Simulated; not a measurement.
In doubt: masses and optical values from hybrid runs of this build are listed as unsure, which bears on the screening that GW takes from such a start.

Rows from a G0W0 calculation on Zr3N4 (I-43d) (G0W0 on HSE06, plane waves, PAW; PAW set soft_1; 4×4×4 mesh, 390 empty bands, screening to 108 eV, PAW set soft_1 files), in eV. Spin-orbit coupling is left out.

| row | k | band | start | Σx | Σc at the solution | Vxc |
| --- | --- | --- | --- | --- | --- | --- |
| A | Γ | c3 | 18.111 | -10.982 | -4.516 | -15.801 |
| B | Γ | v1 | 15.663 | -21.261 | 2.657 | -19.096 |
| C | Γ | c1 | 17.234 | -10.729 | -4.305 | -15.318 |
| D | Γ | v4 | 14.262 | -20.975 | 2.904 | -18.520 |

**Question.** Work out each quasiparticle level and how far it moved.

The quasiparticle equation reads E = start + Σx + Σc(E) − Vxc.

| row | E (eV) | shift (eV) |
| --- | --- | --- |
| A | 18.415 | +0.303 |
| B | 16.156 | +0.493 |
| C | 17.518 | +0.284 |
| D | 14.711 | +0.449 |

Limits: not at the basis limit; no spin-orbit coupling.

Cost of the run (G0W0, HSE06, Zr3N4, 14 atoms, k-mesh 4×4×4, cutoff 420 eV, 390 empty bands, screening cutoff 108 eV, contour deformation): 69 s of wall time on 1 × NVIDIA H100 80GB HBM3 (shared by up to 6 runs) with 2 threads of AMD EPYC 7R13 (Zen 3), shared host.

[Runs of the session that timed out or met a known fault of the program may be left out.]

[Cells called generated may have been cut or substituted from an entry of the Crystallography Open Database or the Materials Project.]

[Hosts, paths, dates, database ids (printed as entryN), source tags and the programs' standing remarks are cut or masked in the printed files.]
